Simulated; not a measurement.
# LuN (Fm-3m): converging a phonon calculation

How do the frequencies of LuN (Fm-3m) move with q mesh, k mesh and cutoff?

Main program and level: unnamed code; DFT PBEsol, scalar-relativistic, plane waves, PAW; PAW set soft_1.

**1. The starting structure**

The structure is cubic, space group Fm-3m (No. 225). Conventional cell: a = 4.702 Å, b = 4.702 Å, c = 4.702 Å, α = 90.00°, β = 90.00°, γ = 90.00°. Lu has 6 N at 2.35 Å nearest. Nearest to N lie 6 Lu at 2.35 Å. Farther neighbours and most contacts between anions are not listed.

**2. Tight relaxation**

Phonons need a cell at rest on their own settings, so the relaxation is repeated with tight tolerances on forces and stress on the k mesh and occupations of the first response run.

The input, input.yaml:

```yaml
crystal:
  lattice:
    - [0.0, 2.3508731303, 2.3508731303]
    - [2.3508731303, 0.0, 2.3508731303]
    - [2.3508731303, 2.3508731303, 0.0]
  atoms:
    - { symbol: Lu, position: [0.0, 0.0, 0.0] }
    - { symbol: "N", position: [0.5, 0.5, 0.5] }
kpoints:
  mp_grid: { grid: [16, 16, 16] }
hamiltonian:
  xc: pbesol
  pseudopotentials: { kind: paw, paw: { folder: soft_1 }, xc_functional: pbe }
scf:
  occupations: { method: methfessel_paxton, width: 0.2 }
output:
  forces: true
  stress: true
  eigenvalues: true
  write_density: true
  write_potential: true
  elf: true
  volumetric_format: npy
relax:
  adjacent_minimum: "off"
  f_tol: 0.001
  max_steps: 60
  cell: { stress_tol: 0.01 }
```

Launch:

```console
$ dft run input.yaml --threads 4 --pin off --max-ram 10240MiB --backend cpu --events-out ev --progress --plain --runs-dir out
```

Numbers of over 12 decimals in the logs are rounded to 6 here.

Log:

```text
Engine: dft, aarch64-unknown-linux-gnu
Pseudopotentials: kind: paw
Pseudopotential: Lu, paw, valence charge 25, recommended cutoff 420 eV (normal), soft_1/Lu.paw
Pseudopotential: N, paw, valence charge 5, recommended cutoff 420 eV (normal), soft_1/N.paw
Functional definition: PBEsol
  exchange = pbesol_x
  correlation = pbesol_c
Crystal: 2 atoms, lattice volume = 25.985 Å³
[...]
--- Relaxed structure (1 steps of the walk, 1 accepted, 1 SCFs on fresh bases) ---
  F+E_penalty+E_count = -14994.44424507 eV   max|allowed force component| = 6.179e-30 eV/Å   (the final SCF, on the basis selected at the relaxed cell)
  cell:  # Å, volume = 25.9847 Å³
    - [0.0, 2.3508731303, 2.3508731303]
    - [2.3508731303, 0.0, 2.3508731303]
    - [2.3508731303, 2.3508731303, 0.0]
  atoms:
    - { symbol: Lu, position: [0.0, 0.0, 0.0] }
    - { symbol: N, position: [0.5, 0.5, 0.5] }
[key lines of the parts left out:]
SCF converged after 7 iterations
Free energy (F): -14994.444245 eV
Fermi energy:    17.218140 eV
P = ⅓ Tr σ = 0.0038 GPa (0.038 kbar)
```

Elapsed: 3.1 s, on 4 threads of Arm Neoverse V2, shared host; peak memory 0.39 GiB; 11 s of CPU time.

Little changed from the start: no atom moved by 0.005 Å and no cell edge by 0.1 %.

This step gave:

```
pressure          : 0.003813 GPa
volume per atom   : 12.99 Å³
gap on the k-mesh : 0 eV
```

ELF in the ac plane of the conventional cell at fractional y = 0.000, with atoms of Lu and N within 0.2 Å of it. It is the smooth field of the valence electrons, not physical close to the nuclei.

Values, 13 rows by 14 columns, each cell a mean:
```
0.81 0.84 0.61 0.19 0.53 0.78 0.56 0.44 0.73 0.73 0.27 0.35 0.78 0.82
0.78 0.67 0.32 0.13 0.45 0.73 0.77 0.77 0.77 0.63 0.23 0.18 0.52 0.74
0.34 0.23 0.11 0.11 0.24 0.38 0.43 0.44 0.41 0.31 0.15 0.09 0.18 0.30
0.42 0.39 0.31 0.16 0.09 0.16 0.28 0.32 0.24 0.12 0.10 0.22 0.36 0.41
0.76 0.76 0.63 0.23 0.16 0.50 0.74 0.76 0.65 0.33 0.13 0.43 0.73 0.77
0.44 0.72 0.73 0.27 0.34 0.78 0.83 0.80 0.83 0.60 0.19 0.52 0.79 0.59
0.22 0.66 0.74 0.28 0.40 0.81 0.80 0.75 0.84 0.67 0.22 0.54 0.77 0.41
0.67 0.79 0.70 0.26 0.27 0.69 0.83 0.84 0.80 0.48 0.16 0.50 0.78 0.72
0.67 0.64 0.50 0.19 0.11 0.32 0.53 0.58 0.44 0.18 0.11 0.36 0.60 0.66
0.26 0.22 0.16 0.11 0.13 0.19 0.24 0.25 0.21 0.16 0.12 0.14 0.19 0.24
0.56 0.43 0.19 0.11 0.34 0.58 0.65 0.66 0.63 0.50 0.20 0.10 0.29 0.51
0.83 0.79 0.48 0.16 0.49 0.79 0.74 0.67 0.78 0.70 0.26 0.25 0.68 0.83
0.74 0.84 0.66 0.22 0.53 0.78 0.43 0.23 0.65 0.74 0.28 0.40 0.81 0.81
```
Columns run along a (4.7 Å), rows up along c (4.7 Å), edges of the conventional cell, whose origin can differ from the input's. Atoms in or near the plane, at fractional coordinates: Lu at (0.00, 0.00), Lu at (0.50, 0.50), N at (0.50, 0.00), N at (0.00, 0.50).

Valence density in the ac plane of the conventional cell at fractional y = 0.000, with atoms of Lu and N within 0.2 Å of it. It is the smooth field of the valence electrons, not physical close to the nuclei.

Ten steps, logarithmic in the rise over the least value, from '0' (0 e/Å³) to '9' (41 e/Å³), each cell a mean:
```
97311344321258
54100123210035
21000011100001
11000012100001
32100355410012
43202589731124
44212699741134
43101477620123
21000133210011
10000011000001
32000112100013
75201234310147
97411344421269
```
Columns run along a (4.7 Å), rows up along c (4.7 Å), edges of the conventional cell, whose origin can differ from the input's. Atoms in or near the plane, at fractional coordinates: Lu at (0.00, 0.00), Lu at (0.50, 0.50), N at (0.50, 0.00), N at (0.00, 0.50).

Electrostatic potential energy in the ac plane of the conventional cell at fractional y = 0.000, with atoms of Lu and N within 0.2 Å of it. With pseudopotentials it is smooth inside the atoms' cores, unlike the true potential.

Values in eV, 13 rows by 14 columns, each cell a mean:
```
-68 -50 -13  10  16   1 -26 -32 -14  13  15   1 -32 -63
-34 -19   2  14  18  15   3  -1   9  18  17   9  -8 -28
  3   7  13  17  18  17  16  15  16  18  18  15  10   4
 15  16  18  18  15  11   5   3   8  13  17  18  17  15
  0  10  18  17  10  -7 -27 -32 -18   3  14  18  16   4
-31 -13  13  15   2 -31 -62 -67 -49 -13  10  16   1 -25
-39 -21  10  14  -1 -38 -69 -70 -58 -18   9  16  -5 -33
-18  -2  16  16   5 -21 -48 -55 -36  -6  12  17   9 -13
 11  16  18  17  13   3  -9 -13  -4   9  16  18  18  13
 12  14  16  17  17  15  12  11  13  16  17  17  15  12
-12  -3   9  16  18  18  14  12  16  18  17  13   4  -8
-54 -35  -5  12  17   9 -12 -17  -2  16  16   6 -20 -47
-70 -58 -18   9  16  -4 -33 -39 -21  10  14  -1 -38 -69
```
Columns run along a (4.7 Å; values clipped at the 3rd and 97th percentile), rows up along c (4.7 Å), edges of the conventional cell, whose origin can differ from the input's. Atoms in or near the plane, at fractional coordinates: Lu at (0.00, 0.00), Lu at (0.50, 0.50), N at (0.50, 0.00), N at (0.00, 0.50).

The forces vanish by symmetry and the pressure is 0.004 GPa, within the tolerances set. The cell now holds 12.99 Å³/atom.

**3. The dispersion**

Stability and thermal properties need the whole zone. Linear response on a 4×4×4 q mesh gives force constants as far as a supercell of that size would.

input.yaml, the sections that differ from step 2:

```yaml
output:
  eigenvalues: true
phonons:
  method: dfpt
  qmesh: [4, 4, 4]
  temperatures: { t_max: 1000, t_step: 50 }
  qpath:
    path:
      - [[0.0, 0.0, 0.0], [0.5, 0.0, 0.5], [0.625, 0.25, 0.625]]
      - [[0.375, 0.375, 0.75], [0.0, 0.0, 0.0], [0.5, 0.5, 0.5], [0.5, 0.25, 0.75], [0.5, 0.0, 0.5]]
    npoints: 10
# crystal, kpoints, hamiltonian, scf: as in step 2
# relax: removed
```

Log:

```text
[...]
Crystal: 2 atoms, lattice volume = 25.985 Å³
Basis set: ecut = 420 eV, 531 PW (Γ), exchange–correlation on 48×48×48 points (8 copies of the dense FFT grid, shifted against one another)
Bands: 19, of which v1, the nominal top of the filled ones, is band 15 counted from 1 (14 counted from 0)
Symmetry: 48 space group operations
k-points: 145 of 4096
[...]
SCF iter   1: F=—  HF=-14994.532428 eV  |F-HF|=—  |Δ(HF+E_count)|=         —  Δρ=5.03e-2  dr2=4.87e-1  ethr=3.10e-3  ⟨swp⟩=5.3  Hψ=15748  notcnv=0
[...]
SCF iter  12: F=-14994.444245 eV  HF=-14994.444245 eV  |F-HF|=0.00e0  |Δ(HF+E_count)|=  7.28e-12  S|Δr|=    0.00e0  Δρ=1.14e-7  dr2=3.22e-12  ethr=1.00e-12  ⟨swp⟩=9.9  Hψ=21307  notcnv=0
SCF 1 converged in 12 iterations: F = -14994.444245 eV  dr2 = 3.22e-12
[...]
SCF iter   1: F=—  HF=-14994.444245 eV  |F-HF|=—  |Δ(HF+E_count)|=         —  Δρ=2.12e-7  dr2=1.25e-11  ethr=1.86e-8  ⟨swp⟩=6.1  Hψ=30650  notcnv=0
eigensolver tolerance schedule: the retry pair's looser diagonalisation over-reported the residual by 445441.06 of it (diagonalisation noise at an unbounded share of the residual, at the tolerance the schedule requests for it); recorded, not acted on — ethr = c·dr2/N_el stays at c = 1.0e-1
[...]
SCF iter   2: F=—  HF=-14994.444245 eV  |F-HF|=—  |Δ(HF+E_count)|=   1.31e-7  S|Δr|=    0.00e0  Δρ=1.58e-7  dr2=6.52e-12  ethr=1.00e-12  ⟨swp⟩=7.1  Hψ=22771  notcnv=0
SCF iter   3: F=-14994.444245 eV  HF=-14994.444245 eV  |F-HF|=3.64e-12  |Δ(HF+E_count)|=    0.00e0  S|Δr|=    0.00e0  Δρ=8.29e-8  dr2=1.77e-12  ethr=1.00e-12  ⟨swp⟩=3.3  Hψ=8867  notcnv=0
SCF 2 converged in 3 iterations: F = -14994.444245 eV  dr2 = 1.77e-12
phonons: the bands overlap, so this run is a metal and interpolates without the dipole-dipole term. If the crystal is really an insulator or semiconductor, its LO-TO splitting is missing
NSCF: frozen V_eff on 145 k-points
WARN: eigensolver did not converge in 10 slots of this pass, the one above among them; of largest residual over every band (k=113): 1 band(s) unlocked (lowest unlocked band 18, counted from 0; max residual 3.72e-3 eV among the unlocked bands, 3.72e-3 eV over every band); of lowest unlocked band (k=49): band 18
[...]
DFPT response loops at q = (0, 0, 0) (fractional): preconditioner auto → Kerker (q_TF=auto, 2.794 Å⁻¹) (partly filled bands, converged f_vac=0.000); β = 1.00, the filter's whole step (`scf.mixing.beta` (0.50) is not read by the response loops under this deck's `scf.mixing.preconditioner`; to damp them name `kerker` or `kerker_dos`, under which they read `scf.mixing.beta`, and type it under 1.00, their step now; both keys bind the ground state too); Broyden in place of MSR1
[...]
SCF converged after 12 iterations
[...]
Free energy (F): -14994.444245 eV
[...]
Internal energy: -14994.444596 eV  (E = F + TS)
E sigma→0 (E₀):  -14994.444333 eV
Entropy (-TS):   0.000351 eV (0.176 meV/atom)
Fermi energy:    17.218139 eV
[...]
--- Band table (eV; the first three rows and the last of 145) ---
  k-point 0: bands = [... 11 lower, 14.1376, 17.3167, 17.3167, 17.3167, 20.3995, 20.3995, 20.3995, 20.8842]
  k-point 1: bands = [... 11 lower, 14.1377, 16.9779, 17.1404, 17.1404, 20.4484, 20.5226, 20.5226, 21.1912]
  k-point 2: bands = [... 11 lower, 14.1383, 16.2345, 16.7072, 16.7072, 20.5289, 20.8608, 20.8608, 21.9459]
  k-point 144: bands = [... 11 lower, 14.1267, 14.8179, 14.9609, 14.9609, 21.4807, 21.4807, 25.6939, 26.2944]
--- Phonons (Γ-DFPT): 2 representative perturbations + reference (Σ response iterations 6) ---
  ASR residual: 6.519e-5 → 0.000e0 eV/Å²; symmetrization residual: 1.680e-6 eV/Å²
  ASR residual per site (eV/Å²): 1.74e-5 6.52e-5
  Γ frequencies (cm⁻¹): 0.00 0.00 0.00 235.29 235.29 235.29
--- Phonons (arbitrary-q DFPT): 8 irreducible q on the 4×4×4 mesh ---
  q = [0.0000, 0.0000, 0.0000] (star 1, of the zone-centre solve; hermiticity 1.27e-6, symmetrization 5.24e-12): 0.00 0.00 0.00 235.29 235.29 235.29
  q = [0.0000, 0.0000, 0.2500] (star 8, 2 solved perturbations on 2176 of 4096 k-point pairs; hermiticity 7.82e-8, symmetrization 9.24e-13): 82.17 82.17 156.95 363.69 363.69 562.08
[...]
q = [0.0000, 0.2500, 0.2500] (star 6, 4 solved perturbations in 3616 linear systems a pass and spin channel, the states on 1160 of 4096 k-point pairs; hermiticity 1.39e-7, symmetrization 2.39e-13): 96.90 96.90 149.90 320.77 320.77 545.28
[...]
sum rule: each row above includes the acoustic sum rule's correction from the zone centre's row sums; it moved no ω² by more than (1.13 cm⁻¹)²
  mesh force constants: q→R imaginary residual 9.27e-19; ASR residual 6.519e-5 → 0.000e0 eV/Å²; symmetrization residual 5.329e-15 eV/Å²
  interpolated dispersion: 62 rows × 6 modes
  density of states and harmonic sums: on the 24×24×24 q-mesh, interpolated from the force constants of a 4×4×4 supercell (no non-analytic term)
  largest difference from the sums on the solved wave vectors: F 1.03e-2 eV, S 1.43e-5 and C_V 4.02e-6 eV/K
  zero-point energy: 0.108180 eV/cell   skipped modes (ω ≤ 0): 3   left out of the sums: 3.62e-5 of the cell's modes: C_V's classical limit lies that fraction below 3 k_B per atom; for a crystal, a wire or a layer, F and S can be off by more, and a phonons.interpolated_qmesh denser along its periods is the remedy for the sampling
```

The job ended after 7.1 min (4 threads; peak memory 5.2 GiB; 28 min of CPU time).

Numbers from this step:

| Quantity | Value |
| --- | --- |
| sum-rule residual before enforcement | 6.52e-5 eV/Å² |
| lowest frequency on the path | 0 cm⁻¹ |
| point group | m-3m |
| highest frequency on the path or at a solved wavevector | 600.8 cm⁻¹ |
| mean frequency | 290.9 cm⁻¹ |
| Debye temperature (second moment) | 620 K |
| logarithmic mean frequency | 241 cm⁻¹ |
| highest optical mode at the zone centre (no LO-TO term) | 235.3 cm⁻¹ |
| lowest optical zone-centre mode | 235.3 cm⁻¹ |
| lowest mode on the q mesh (acoustic modes at Γ apart) | 82.17 cm⁻¹ |
| zero-point energy per atom | 54.09 meV |
| heat capacity at 300 K | 20.65 J/(mol atoms K) |
| vibrational entropy at 300 K | 23.72 J/(mol atoms K) |

Frequencies (cm⁻¹) solved at each irreducible wavevector; negative means imaginary. Frequencies by wavevector, by row:

```tsv
q in reciprocal lattice units	star	mode 1	mode 2	mode 3	mode 4	mode 5	mode 6
0 0 0	1	0	0	0	235.3	235.3	235.3
0 0 0.25	8	82.2	82.2	156.9	363.7	363.7	562.1
0 0 -0.5	4	107	107	225.5	429.3	429.3	586.3
0 0.25 0.25	6	96.9	96.9	149.9	320.8	320.8	545.3
0 0.25 -0.5	24	119.5	137.9	191	393.2	443	526.3
0 0.25 -0.25	12	105.9	133.5	190.1	408.4	430.9	558.7
0 -0.5 -0.5	3	126.2	126.2	179.7	322.6	322.6	484.6
0.25 -0.5 -0.25	6	155.8	159.1	159.1	443.8	443.8	483.9
```

Interpolated from a 4×4×4 q mesh. Phonon branches along the path, in cm⁻¹:

```tsv
point	branch 1	branch 2	branch 3	branch 4	branch 5	branch 6
Γ	0	0	0	235	235	235
halfway	97	97	150	321	321	545
X	126	126	180	323	323	485
halfway	127	143	176	350	387	478
U	127	167	170	400	458	484
jump to K	127	167	170	400	458	484
halfway	87	112	168	380	399	562
Γ	0	0	0	235	235	235
halfway	82	82	157	364	364	562
L	107	107	226	429	429	586
halfway	121	135	202	429	437	547
W	156	159	159	444	444	484
halfway	140	143	174	384	414	472
X	126	126	180	323	323	485
```

The phonon branches as a text plot (rows in cm⁻¹):

```
    588 |                                    *******
    563 |                    ****           *       **
    538 |      ***          *    *                    **
    513 |    **   **       *               *            *
    488 |           ****  *       **                     ***  ***
    463 |   *           ***                                 **
    438 |               *  ****           *     ************ *
    413 |                  * ***              **            *
    388 |              * **    **   *        *               **
    363 |  *            *        *       *  *                 *
    338 |             **          **       *                   **
    313 |    *********            **      *
    288 | * *                       **
    263 |  *                            **
    238 |**                          ****        *
    213 |                                      ** *****
    188 |         ******   *****             **        **     ***
    163 |       **      ****    *           *            *****
    138 |    ***     ****** **** *         *         *****  *****
    113 |   *   *****      **** * **      *    ********
     88 |    ***               ******       ***
     63 |  **                     ***    ***
     38 | *                         **  **
     13 |*                            ***
         Γ           X  U|K            Γ         L        W     X
```

Symmetry leaves 8 wavevectors to solve. The lowest mode among them, the acoustic zeros apart, lies at q = (0, 0, 0.25) and is real, 82.2 cm⁻¹.

**4. Another q mesh, q mesh 2×2×2**

The q mesh is changed to 2×2×2, to see how far the force constants must reach.

Edit input.yaml of step 3 so:

```diff
@@ -19,3 +19,3 @@
   method: dfpt
-  qmesh: [4, 4, 4]
+  qmesh: [2, 2, 2]
   temperatures: { t_max: 1000, t_step: 50 }
```

Log:

```text
[...]
Crystal: 2 atoms, lattice volume = 25.985 Å³
Basis set: ecut = 420 eV, 531 PW (Γ), exchange–correlation on 48×48×48 points (8 copies of the dense FFT grid, shifted against one another)
Bands: 19, of which v1, the nominal top of the filled ones, is band 15 counted from 1 (14 counted from 0)
Symmetry: 48 space group operations
k-points: 145 of 4096
[...]
k-point 144: bands = [... 11 lower, 14.1267, 14.8179, 14.9609, 14.9609, 21.4807, 21.4807, 25.6939, 26.2944]
[...]
ASR residual: 6.519e-5 → 0.000e0 eV/Å²; symmetrization residual: 1.680e-6 eV/Å²
  ASR residual per site (eV/Å²): 1.74e-5 6.52e-5
  Γ frequencies (cm⁻¹): 0.00 0.00 0.00 235.29 235.29 235.29
--- Phonons (arbitrary-q DFPT): 3 irreducible q on the 2×2×2 mesh ---
[...]
interpolated dispersion: 62 rows × 6 modes
[...]
[key lines of the parts left out:]
SCF converged after 12 iterations
Free energy (F): -14994.444245 eV
Fermi energy:    17.218139 eV
```

Run time: 60 s. Hardware: 4 threads; peak memory 1.7 GiB; 3.8 min of CPU time.

Frequencies (cm⁻¹) solved at each irreducible wavevector; negative means imaginary. Frequencies by wavevector, by row:

```tsv
q in reciprocal lattice units	star	mode 1	mode 2	mode 3	mode 4	mode 5	mode 6
0 0 0	1	0	0	0	235.3	235.3	235.3
0 0 -0.5	4	107	107	225.5	429.3	429.3	586.3
0 -0.5 -0.5	3	126.2	126.2	179.7	322.6	322.6	484.6
```

The mean frequency is 279.3 cm⁻¹, -11.6 cm⁻¹ against the base run.

**5. Another q mesh, k-mesh 18×18×18, q mesh 3×3×3**

The q mesh is changed to 3×3×3, to see how far the force constants must reach; the k mesh is 18×18×18, against 16×16×16 in the base run, so that the q mesh divides it.

Edit input.yaml of step 4 so:

```diff
@@ -9,3 +9,3 @@
 kpoints:
-  mp_grid: { grid: [16, 16, 16] }
+  mp_grid: { grid: [18, 18, 18] }
 hamiltonian:
@@ -19,3 +19,3 @@
   method: dfpt
-  qmesh: [2, 2, 2]
+  qmesh: [3, 3, 3]
   temperatures: { t_max: 1000, t_step: 50 }
```

Log:

```text
[...]
Crystal: 2 atoms, lattice volume = 25.985 Å³
Basis set: ecut = 420 eV, 531 PW (Γ), exchange–correlation on 48×48×48 points (8 copies of the dense FFT grid, shifted against one another)
Bands: 19, of which v1, the nominal top of the filled ones, is band 15 counted from 1 (14 counted from 0)
Symmetry: 48 space group operations
k-points: 195 of 5832
[...]
k-point 194: bands = [... 11 lower, 14.1242, 14.8581, 14.8994, 15.0461, 20.8517, 22.1225, 25.6549, 26.2938]
[...]
ASR residual: 6.300e-5 → 0.000e0 eV/Å²; symmetrization residual: 1.564e-6 eV/Å²
  ASR residual per site (eV/Å²): 2.67e-5 6.30e-5
  Γ frequencies (cm⁻¹): 0.00 0.00 0.00 233.18 233.18 233.18
--- Phonons (arbitrary-q DFPT): 4 irreducible q on the 3×3×3 mesh ---
[...]
interpolated dispersion: 62 rows × 6 modes
[...]
[key lines of the parts left out:]
SCF converged after 12 iterations
Free energy (F): -14994.444150 eV
Fermi energy:    17.224916 eV
```

Run time: 4.4 min. Hardware: 4 threads; peak memory 4 GiB.

Frequencies (cm⁻¹) solved at each irreducible wavevector; negative means imaginary. Frequencies by wavevector, by row:

```tsv
q in reciprocal lattice units	star	mode 1	mode 2	mode 3	mode 4	mode 5	mode 6
0 0 0	1	0	0	0	233.2	233.2	233.2
0 0 0.3333	8	96.1	96.1	193.7	399.6	399.6	577.2
0 0.3333 0.3333	6	115	115	168.7	329.9	329.9	526.4
0 0.3333 -0.3333	12	120.3	159.8	184.1	416.6	448.7	521
```

The mean frequency is 288.3 cm⁻¹, -2.6 cm⁻¹ against the base run, whose k mesh differs too.

(Part 1 of 3 ends here.)

[Logs are printed without paths, hosts, clocks, repeated set-up lines and the standing remarks that a program may print on its own settings, such as how far it seeks lower states.]

[Hosts, paths, dates, database ids (printed as entryN), source tags and the programs' standing remarks are cut or masked in the printed files.]
